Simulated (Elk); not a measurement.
# Energy-loss spectra of CaF2 (Fluorite) at finite momentum

What would EELS show for CaF2 (Fluorite) at finite q?

Method: DFT, PBE, all-electron APW+lo, Dirac cores, scalar-relativistic bands, RPA, finite momentum transfer, in Elk 11.2.3 (patched build).

**1. The starting structure**

The structure is cubic, space group Fm-3m (No. 225). Conventional cell: a = 5.462 Å, b = 5.462 Å, c = 5.462 Å, α = 90.00°, β = 90.00°, γ = 90.00°. Nearest to Ca lie 8 F at 2.37 Å. Nearest to F lie 4 Ca at 2.37 Å. Farther neighbours and most contacts between anions are not listed.

**2. Ground state**

First the ground state: is it a metal or has it a gap?

This step: DFT, PBE, all-electron APW+lo, Dirac cores, scalar-relativistic bands, ground state (Elk 11.2.3 (patched build)).

File elk.in:

```
tasks
  0
  120

xctype
  20

nempty
  14

lorbcnd
  .true.

rgkmax
  7.0

swidth
  0.0018375

maxscl
  100

epsengy
  1e-05

sppath
  './'

avec
  0.000000000000 5.160842046353 5.160842046353
  5.160842046353 0.000000000000 5.160842046353
  5.160842046353 5.160842046353 0.000000000000

atoms
  2
  'Ca.in'
  1
  0.000000000000 0.000000000000 0.000000000000   0.000 0.000 0.000
  'F.in'
  2
  0.750000000000 0.750000000000 0.750000000000   0.000 0.000 0.000
  0.250000000000 0.250000000000 0.250000000000   0.000 0.000 0.000

ngridk
  10 10 10
```

Command:

```sh
$ OMP_NUM_THREADS=4 elk
```

Numbers of over 12 decimals in the logs are rounded to 6 here.

Log:

```text
┌─────────────────────────┐
│ Elk code version 11.2.3 │
└─────────────────────────┘

All units are atomic (Hartree, Bohr, etc.)

┌─────────────────────────────────────────────────┐
│ Ground-state run starting from atomic densities │
└─────────────────────────────────────────────────┘

Lattice vectors :
   0.000000000       5.160842046       5.160842046
   5.160842046       0.000000000       5.160842046
   5.160842046       5.160842046       0.000000000

Reciprocal lattice vectors :
 -0.6087364475      0.6087364475      0.6087364475
[...]
valence                     :    24.00000000
 interstitial                :    1.679863736
 muffin-tins (core leakage)
  species : 1 (Ca)
[...]
species : 2 (F)
   atom 1                    :    9.057097716     ( -0.2954228435E-06)
   atom 2                    :    9.057097716     ( -0.2954228435E-06)
 total in muffin-tins        :    36.32013626
 total calculated charge     :    38.00000464
 total charge                :    38.00000000
 error                       :   0.4635177540E-05

┌──────────────────────────────┐
│ Self-consistent loop stopped │
└──────────────────────────────┘

Wrote STATE.OUT
[key lines of the parts left out:]
total energy                :     -880.43974627965
```

It took 12 s on 4 threads of Arm Neoverse V1, shared host; peak memory 0.11 GiB; 39 s of CPU time.

This step gave:

```
total energy           : -880.4 Ha
Fermi energy           : 0.4919 eV
DOS at the Fermi level : 2.00e-9 states/eV/cell
gap on the k-mesh      : 7.340 eV
direct gap on the mesh : 7.594 eV
```

There is a gap, 7.34 eV on this mesh (points off the mesh can give less).

**3. Loss at finite momentum**

The inverse dielectric function at finite momentum is what electrons and inelastic X-rays measure.

This step: DFT, PBE, all-electron APW+lo, Dirac cores, scalar-relativistic bands, RPA, finite momentum transfer (Elk 11.2.3 (patched build)).

Edit elk.in of step 2 so:

```diff
@@ -1,4 +1,12 @@
 tasks
-  0
-  120
+  320
+
+fxctype
+  1
+
+gmaxrf
+  2.2
+
+vecql
+  0.200000000000 0.000000000000 0.000000000000
 
@@ -17,9 +25,7 @@
 swidth
-  0.0018375
+  0.0055124
 
-maxscl
-  100
-
-epsengy
-  1e-05
+wplot
+  400 100 0
+  0.0 1.10248
```

Command:

```sh
$ OMP_NUM_THREADS=4 elk
```

Log:

```text
┌─────────────────────────────────┐
│ Elk code version 11.2.3 started │
└─────────────────────────────────┘

Info(readinput): the functional depends on the density's gradient
 muffin-tin radial points multiplied by    2.00000
 (not where nrmtscf is given)

┌────────────────────┐
│ Current task : 320 │
└────────────────────┘

Info(tddftlr):
 Dielectric tensor written to EPSILON_TDDFT.OUT
 Inverse written to EPSINV_TDDFT.OUT
 q-vector (lattice coordinates) :
  0.2000000000       0.000000000       0.000000000
 q-vector length :   0.2108724911

┌──────────────────┐
│ Elk code stopped │
└──────────────────┘
```

Wall time 5.8 min (4 threads); peak memory 0.13 GiB.

Read-outs, printed or worked out from the files:

```
centre of weight of the strongest loss peak in the window : 14.05 eV
```

The loss function −Im 1/ε(q,E), q = 0.40 Å⁻¹ has structure finer than the step of the table below, so its rows give means over 1 eV, whole bins alone (the curve runs from 0.075 to 29.9 eV). Peaks (eV: height): 14.0: 1.39, 24.1: 0.463.

|q| = 0.40 Å⁻¹. The momentum lies along (-0.58, 0.58, 0.58). Table of loss function −Im 1/ε(q,E), q = 0.40 Å⁻¹ by energy loss; means over each step:

| energy loss (eV) | loss function −Im 1/ε(q,E), q = 0.40 Å⁻¹ |
| --- | --- |
| 1 | 4.1e-4 |
| 2 | 8.4e-4 |
| 3 | 0.00133 |
| 4 | 0.00192 |
| 5 | 0.00271 |
| 6 | 0.00389 |
| 7 | 0.00634 |
| 8 | 0.0264 |
| 9 | 0.0569 |
| 10 | 0.0936 |
| 11 | 0.220 |
| 12 | 0.329 |
| 13 | 0.577 |
| 14 | 1.05 |
| 15 | 0.463 |
| 16 | 0.344 |
| 17 | 0.363 |
| 18 | 0.365 |
| 19 | 0.308 |
| 20 | 0.294 |
| 21 | 0.258 |
| 22 | 0.201 |
| 23 | 0.293 |
| 24 | 0.444 |
| 25 | 0.430 |
| 26 | 0.410 |
| 27 | 0.373 |
| 28 | 0.372 |
| 29 | 0.373 |

**4. Results**

```json
{"centre of weight of the strongest loss peak in the window (loss at finite momentum, q = 0.40 per Å)": "14.1 eV"}
```

**Reading.** At q = 0.40 Å⁻¹ the loss function has distinct maxima near 14.1 eV, 16.6 eV, 17.5 eV and 24.1 eV. Heights and fine structure depend on the k-mesh and the broadening typed. The window ends at 30 eV, and stronger loss can lie above it. Excitons are missing, and the PBE gap shifts the onset of loss.

[Machine, clock and banner lines and Python warnings are left out of the logs.]

[Logs are printed without paths, hosts, clocks, repeated set-up lines and the standing remarks that a program may print on its own settings, such as how far it seeks lower states.]

[Hosts, paths, dates, database ids (printed as entryN), source tags and the programs' standing remarks are cut or masked in the printed files.]
